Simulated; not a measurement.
# V_F in K2LiAlF6 (Fm-3m): charge-transition levels and formation energies

Wanted: the transition levels of a vacancy in K2LiAlF6 (Fm-3m), from a cell of 40 host atoms with 1 F taken out.

Method: place-levels on PBEsol runs: charge-transition levels and formation energies with image-charge correction and potential alignment at the atomic sites; PAW set soft_1.

## Step 1: Starting point

The cell holds 39 atoms: 8 K, 4 Li, 4 Al and 23 F. Its edges and angles: a = 7.835 Å, b = 7.835 Å, c = 7.835 Å, α = 90.0°, β = 90.0°, γ = 90.0°. It derives from K2LiAlF6 (space group Fm-3m). Nearest the centre at fractional (0.500, 0.233, 0.500): Al15 at 1.83 Å, Li12 at 2.09 Å, F23 at 2.58 Å, F19 at 2.58 Å, F25 at 2.58 Å, F38 at 2.58 Å, K1 at 2.77 Å, K7 at 2.77 Å.

Screening for the image-charge correction: ε∞ = 2.12, ε0 = 7.86, computed on the host (DFPT, PBEsol).

The cell's shortest repeat is 7.8 Å.

## Step 2: Charge states

Levels follow from differences of total energies between charge states, each relaxed by itself.

The atoms start from small random displacements, which break the site symmetry. Forces are taken at one point at (¼, ¼, ¼). The cell holds 1 electron more than the neutral one, with a uniform background that keeps it neutral on the whole.

The sampling was tested on the host first: at the k-points planned (1x1x1 shifted 0.25 0.25 0.25) its energy lies 0.000 eV an atom from the dense-mesh value, under the bound of 0.02 eV set for this test; that bounds the host's error, not the defect's.

One state's input; the others differ in charge, spin, start and seed, and in occupations where the table says so.

File qm1.relax/input.yaml:

```yaml
crystal:
  lattice:
    - [7.83536723, 0.0, 0.0]
    - [0.0, 7.83536723, 0.0]
    - [0.0, 0.0, 7.83536723]
  atoms:
    - { symbol: K, position: [0.25, 0.25, 0.75] }
    - { symbol: K, position: [0.25, 0.75, 0.25] }
    - { symbol: K, position: [0.75, 0.25, 0.25] }
    - { symbol: K, position: [0.75, 0.75, 0.75] }
    - { symbol: K, position: [0.25, 0.25, 0.25] }
    - { symbol: K, position: [0.25, 0.75, 0.75] }
    - { symbol: K, position: [0.75, 0.25, 0.75] }
    - { symbol: K, position: [0.75, 0.75, 0.25] }
    - { symbol: Li, position: [0.0, 0.0, 0.5] }
    - { symbol: Li, position: [0.0, 0.5, 0.0] }
    - { symbol: Li, position: [0.5, 0.0, 0.0] }
    - { symbol: Li, position: [0.5, 0.5, 0.5] }
    - { symbol: Al, position: [0.0, 0.0, 0.0] }
    - { symbol: Al, position: [0.0, 0.5, 0.5] }
    - { symbol: Al, position: [0.5, 0.0, 0.5] }
    - { symbol: Al, position: [0.5, 0.5, 0.0] }
    - { symbol: F, position: [0.23307996, 0.0, 0.0] }
    - { symbol: F, position: [0.23307996, 0.5, 0.5] }
    - { symbol: F, position: [0.73307996, 0.0, 0.5] }
    - { symbol: F, position: [0.73307996, 0.5, 0.0] }
    - { symbol: F, position: [0.0, 0.0, 0.23307996] }
    - { symbol: F, position: [0.0, 0.5, 0.73307996] }
    - { symbol: F, position: [0.5, 0.0, 0.73307996] }
    - { symbol: F, position: [0.5, 0.5, 0.23307996] }
    - { symbol: F, position: [0.26692004, 0.0, 0.5] }
    - { symbol: F, position: [0.26692004, 0.5, 0.0] }
    - { symbol: F, position: [0.76692004, 0.0, 0.0] }
    - { symbol: F, position: [0.76692004, 0.5, 0.5] }
    - { symbol: F, position: [0.0, 0.23307996, 0.0] }
    - { symbol: F, position: [0.0, 0.73307996, 0.5] }
    - { symbol: F, position: [0.5, 0.73307996, 0.0] }
    - { symbol: F, position: [0.0, 0.26692004, 0.5] }
    - { symbol: F, position: [0.0, 0.76692004, 0.0] }
    - { symbol: F, position: [0.5, 0.26692004, 0.0] }
    - { symbol: F, position: [0.5, 0.76692004, 0.5] }
    - { symbol: F, position: [0.0, 0.0, 0.76692004] }
    - { symbol: F, position: [0.0, 0.5, 0.26692004] }
    - { symbol: F, position: [0.5, 0.0, 0.26692004] }
    - { symbol: F, position: [0.5, 0.5, 0.76692004] }
  host:
    repeats: [1, 1, 1]
    atoms:
      - { symbol: K, position: [0.25, 0.25, 0.75] }
      - { symbol: K, position: [0.25, 0.75, 0.25] }
      # ... 38 more atoms of the perfect host
total_charge: -1
basis:
  ecutwfc: 420
  xc_grid: 2
hamiltonian:
  xc: pbesol
  pseudopotentials: { kind: paw, paw: { folder: soft_1 }, xc_functional: pbe }
kpoints:
  mp_grid: { grid: [1, 1, 1], shift: [0.25, 0.25, 0.25] }
scf:
  occupations: { method: fixed }
  max_iter: 100
output:
  forces: true
  charged_corrections:
    epsilon: 2.12
    static_epsilon: 7.86
    defect_position: [0.5, 0.23308, 0.5]
relax:
  f_tol: 0.02
  max_steps: 80
  random_displacement: { seed: 5274 }
checkpoint:
  write: "../qm1.relax.run"
  compress: false
  write_wavefunctions: true
  write_every: 100000
```

Run with:

```bash
$ dft run input.yaml --threads 8 --pin off --max-ram 15073MiB --backend cpu --events-out ev --progress --plain --runs-dir out
```

The run of this state that the levels use, under PBEsol:

File qm1.point/input.yaml:

```yaml
crystal:
  checkpoint: "../qm1.relax.run"
  host: checkpoint
total_charge: -1
basis:
  ecutwfc: 420
  xc_grid: 2
hamiltonian:
  xc: pbesol
  pseudopotentials: { kind: paw, paw: { folder: soft_1 }, xc_functional: pbe }
kpoints:
  mp_grid: { grid: [1, 1, 1], shift: [0.25, 0.25, 0.25] }
scf:
  occupations: { method: fixed }
  max_iter: 100
output:
  forces: true
  eigenvalues: true
  charged_corrections:
    epsilon: 2.12
    static_epsilon: 7.86
    defect_position: [0.5, 0.23308, 0.5]
  eigenstates: { localisation: true }
  populations: true
  band_densities: [{ bands: [v1, v1] }, { bands: [c1, c1] }]
  write_density: true
  write_potential: true
  volumetric_format: npy
checkpoint:
  read: "../qm1.relax.run"
  write: "../qm1.point.run"
  compress: false
  write_wavefunctions: false
  write_every: 100000
```

Relaxations under PBEsol at one point at (¼, ¼, ¼); times on 8 threads of Arm Neoverse N1, shared host:

```csv
charge,moment (μB),occupations,outcome,steps,largest displacement against the far atoms (Å),time
−1,0,fixed,converged,12,0.29,37 s
0,1,fixed,converged,5,0.15,31 s
+1,0,fixed,converged,6,0.19,19 s
```

Single points under PBEsol at one point at (¼, ¼, ¼); times on 8 threads of Arm Neoverse N1, shared host:

```csv
charge,moment (μB),occupations,outcome,time
−1,0,fixed,converged,3.5 s
0,1,fixed,converged,9.3 s
+1,0,fixed,converged,4.4 s
```

Distances (Å) from the ideal centre to the nearest atoms after relaxation with PBEsol:

```csv
charge,moment (μB),1.,2.,3.,4.,5.,6.
−1,0,Al 1.55,Li 1.80,F 2.71,F 2.71,F 2.71,F 2.71
0,1,Al 1.84,Li 2.23,F 2.61,F 2.62,F 2.62,F 2.62
+1,0,Al 2.01,Li 2.26,F 2.41,F 2.41,F 2.43,F 2.43
```

## Step 3: Placing the levels, PBEsol, one point at (¼, ¼, ¼)

A charged cell interacts with its images and the background, and its potential has another zero than the host's. place-levels removes the first by a point-charge model, screened by the static dielectric constant since the ions have relaxed around the charge, and the second by comparing potentials at atoms far from the defect.

The host is a run of the defect-free crystal in the same cutoffs, grids and k-points, so that basis and sampling errors cancel in part in the differences. Its band edges come from a run of the primitive cell that searches the zone for them. Chemical potentials are energies per atom of F (F2 molecule), run with the same functional and cutoff.

File levels.point.yaml:

```yaml
host:
  run: host.point.run
  levels_from: { run: edges.point.run }
states: [qm1.point.run, q0_M1.point.run, qp1.point.run]
geometry_from:
  qm1.point.run: qm1.relax.run
  q0_M1.point.run: q0_M1.relax.run
  qp1.point.run: qp1.relax.run
  host.point.run: host.relax.run
chemical_potentials:
  F:
    energy: -797.650638
    dataset: "<sha256 of the dataset>"
epsilon: 2.12
static_epsilon: 7.86
vertical:
  - { from: qm1.point.run, to: qm1.point_neutral.run }
  - { from: qp1.point.run, to: qp1.point_neutral.run }
```

Run with:

```bash
$ dft place-levels levels.point.yaml -- --threads 8 --pin off --max-ram 15073MiB
```

Numbers of over 12 decimals in the logs are rounded to 6 here.

What it wrote:

```text
[... repeated set-up lines and file paths are left out, and long positions are rounded to six places ...]
(+1/0) 5.553 eV above the valence edge, 2.138 eV under the conduction edge
(0/-1) 6.517 eV above the valence edge, 1.174 eV under the conduction edge
formation energy of charge +1: +1.165 eV with the Fermi level at the valence edge
formation energy of charge 0: +6.718 eV with the Fermi level at the valence edge
formation energy of charge -1: +13.235 eV with the Fermi level at the valence edge
vertical -1 to 0: no energy, since no alignment is typed
  the change from vertical[0].from (qm1.point.run) to vertical[0].to (qm1.point_neutral.run): by its potential at epsilon 2.12 it stands at 0.500 0.180 0.500, with an rms radius of about 1.6 Å (0.9 0.9 0.9 Å across the planes of the cell's vectors); [...]
vertical +1 to 0: no energy, since no alignment is typed
  the change from vertical[1].from (qp1.point.run) to vertical[1].to (qp1.point_neutral.run): by its potential at epsilon 2.12 it stands at 0.501 0.214 0.502, with an rms radius of about 1.8 Å (1.0 1.2 1.0 Å across the planes of the cell's vectors); [...]
  edges by pbesol of host.levels_from (edges.point.run), its mesh sampled to repeats of 33.24 Å (the valence edge +0.087 eV and the conduction edge -0.731 eV from those of the host's own run), gap 7.691 eV; the host is sampled to repeats of 11.08 Å
  the defect's cells are sampled to repeats of 11.08 Å, like sampling
  charge +1: -33514.5687 eV with its correction of +0.186 eV, at epsilon 7.86, aligned at sites: -0.1456 eV, mean over 24 atomic sites at or beyond 3.92 Å from the defect at [0.5000, 0.2331, 0.5000], with +0.000000 for the charge's moments and without [...]
  charge 0: +0.000 eV for its dipole among its images, +0.001 omitted
  charge -1: -33498.0409 eV with its correction of +0.486 eV, at epsilon 7.86, aligned at sites: -0.1545 eV, mean over 24 atomic sites at or beyond 3.92 Å from the defect at [0.5000, 0.2331, 0.5000], with +0.000010 for the charge's moments and without [...]
  of states[2] (qp1.point.run): its alignment with the host at atomic sites is doubtful: the mean over the far sites moves by +0.0632 eV from their farther parts to their nearer, more than 0.05 eV. [...]
  of states[0] (qm1.point.run): its displacements don't fall off away from the defect: farther atoms stand 0.023 Å off the host's places. [...]
  of vertical[0].from (qm1.point.run): its displacements don't fall off away from the defect: farther atoms stand 0.023 Å off the host's places. [...]
  of vertical[0].to (qm1.point_neutral.run): its displacements don't fall off away from the defect: farther atoms stand 0.023 Å off the host's places. [...]
```

Elapsed: 0.52 s, on 8 threads of Arm Neoverse N1, shared host.

Under PBEsol the gap is 7.69 eV, (+1/0) 5.55, (0/−1) 6.52 eV.

Levels between the charges placed, in eV above the valence top:

```csv
,gap (eV),(+1/0),(0/−1)
PBEsol,7.69,5.55,6.52
```

Corrections by state:

```csv
charge,moment (μB),image terms and alignment (eV),band filling (eV),ε used,"over the lowest of its charge, as the program ranks them, band filling apart (eV)"
+1,0.0,0.186,-,7.86,0.000
0,1.0,0.000,-,-,0.000
−1,0.0,0.486,-,7.86,0.000
```

The charged structures listed were also run neutral, and place-levels reads from each pair, by the potential or the spins, how wide the charge is by which they differ; that can be the carrier of either run.

```csv
charge,rms radius (Å),spread where it is widest against the cell (Å),wide from (Å),reading
+1,1.8,1.19,1.36,narrow
−1,1.6,0.93,1.36,narrow
```

The neutral runs of these pairs need not share the spin of the lowest neutral state, and very wide values only mean spread over the cell.

From the program's caveats on the states, each cut to its opening words:

- charge +1: its alignment with the host at atomic sites is doubtful: the mean over the far sites moves by +0.0632 eV from their farther parts to their nearer, more than [...]
- charge −1: its displacements don't fall off away from the defect: farther atoms stand 0.023 Å off the host's places

Chemical potentials of the elements' reference phases, run alike. Formation energy by charge state (elemental references; gap 7.69 eV):

```csv
charge,at valence top (eV),at conduction bottom (eV),correction included (eV)
+1,1.16,8.86,0.19
0,6.72,6.72,0.00
−1,13.24,5.54,0.49
```

| Fermi level (eV) | lowest formation energy (eV) |
| --- | --- |
| 0.00 | 1.16 |
| 0.70 | 1.86 |
| 1.40 | 2.56 |
| 2.10 | 3.26 |
| 2.79 | 3.96 |
| 3.49 | 4.66 |
| 4.20 | 5.36 |
| 4.90 | 6.06 |
| 5.60 | 6.72 |
| 6.29 | 6.72 |
| 6.99 | 6.24 |
| 7.69 | 5.54 |

## Step 4: Placing the levels, PBEsol, cutoff 200

File qm1.s0/input.yaml:

```yaml
crystal:
  checkpoint: "../qm1.relax.run"
  host: checkpoint
total_charge: -1
basis:
  ecutwfc: 200
  xc_grid: 2
hamiltonian:
  xc: pbesol
  pseudopotentials: { kind: paw, paw: { folder: soft_1 }, xc_functional: pbe }
kpoints:
  mp_grid: { grid: [1, 1, 1], shift: [0.25, 0.25, 0.25] }
scf:
  occupations: { method: fixed }
  max_iter: 100
output:
  forces: true
  eigenvalues: true
  charged_corrections:
    epsilon: 2.12
    static_epsilon: 7.86
    defect_position: [0.5, 0.23308, 0.5]
checkpoint:
  write: "../qm1.s0.run"
  compress: false
  write_wavefunctions: false
  write_every: 100000
```

Elapsed: 4 s, on 8 threads; peak memory 0.44 GiB.

File levels.s0.yaml:

```yaml
host:
  run: host.s0.run
  levels_from: { run: edges.s0.run }
states: [qm1.s0.run, q0_M1.s0.run, qp1.s0.run]
geometry_from:
  qm1.s0.run: qm1.relax.run
  q0_M1.s0.run: q0_M1.relax.run
  qp1.s0.run: qp1.relax.run
  host.s0.run: host.relax.run
```

Run with:

```bash
$ dft place-levels levels.s0.yaml -- --threads 8 --pin off --max-ram 15073MiB
```

What it wrote:

```text
(+1/0) 5.180 eV above the valence edge, 2.042 eV under the conduction edge
(0/-1) 5.884 eV above the valence edge, 1.338 eV under the conduction edge
  edges by pbesol of host.levels_from (edges.s0.run), its mesh sampled to repeats of 33.24 Å (the valence edge +0.342 eV and the conduction edge -0.743 eV from those of the host's own run), gap 7.222 eV; the host is sampled to repeats of 11.08 Å
[... the lines on each state left out ...]
```

It took 0.34 s on 8 threads.

Under PBEsol the gap is 7.22 eV, (+1/0) 5.18, (0/−1) 5.88 eV; the stage before (PBEsol) gave a gap of 7.69 eV and levels within 0.63 eV of these.

## Step 5: Levels against the band edges, PBEsol, cutoff 300

qm1.s1/input.yaml, as its differences from qm1.s0/input.yaml of step 4:

```diff
@@ -5,3 +5,3 @@
 basis:
-  ecutwfc: 200
+  ecutwfc: 300
   xc_grid: 2
@@ -23,3 +23,3 @@
 checkpoint:
-  write: "../qm1.s0.run"
+  write: "../qm1.s1.run"
   compress: false
```

The job ended after 6 s (8 threads; peak memory 0.58 GiB).

File levels.s1.yaml:

```yaml
host:
  run: host.s1.run
  levels_from: { run: edges.s1.run }
states: [qm1.s1.run, q0_M1.s1.run, qp1.s1.run]
geometry_from:
  qm1.s1.run: qm1.relax.run
  q0_M1.s1.run: q0_M1.relax.run
  qp1.s1.run: qp1.relax.run
  host.s1.run: host.relax.run
```

Run with:

```bash
$ dft place-levels levels.s1.yaml -- --threads 8 --pin off --max-ram 15073MiB
```

What it wrote:

```text
(+1/0) 5.556 eV above the valence edge, 2.121 eV under the conduction edge
(0/-1) 6.540 eV above the valence edge, 1.137 eV under the conduction edge
[...]
[... the lines on each state left out ...]
```

Elapsed: 0.32 s, on 8 threads.

Under PBEsol the gap is 7.68 eV, (+1/0) 5.56, (0/−1) 6.54 eV; the stage before (PBEsol) gave a gap of 7.22 eV and levels within 0.66 eV of these.

(Continued in part 2 of 2.)

[Logs are printed without paths, hosts, clocks, repeated set-up lines and the standing remarks that a program may print on its own settings, such as how far it seeks lower states.]

[Hosts, paths, dates, database ids (printed as entryN), source tags and the programs' standing remarks are cut or masked in the printed files.]

[Where a table of states has a column of steps, it counts the stored structures, which are thinned; the runs took as many ionic steps or more.]

[A defect's name tells the site on which it was built; relaxed atoms can leave that site.]

[For some hosts the program warned that the k-mesh of the response run may be too coarse for force constants and the static dielectric constant; such warnings are not shown here.]
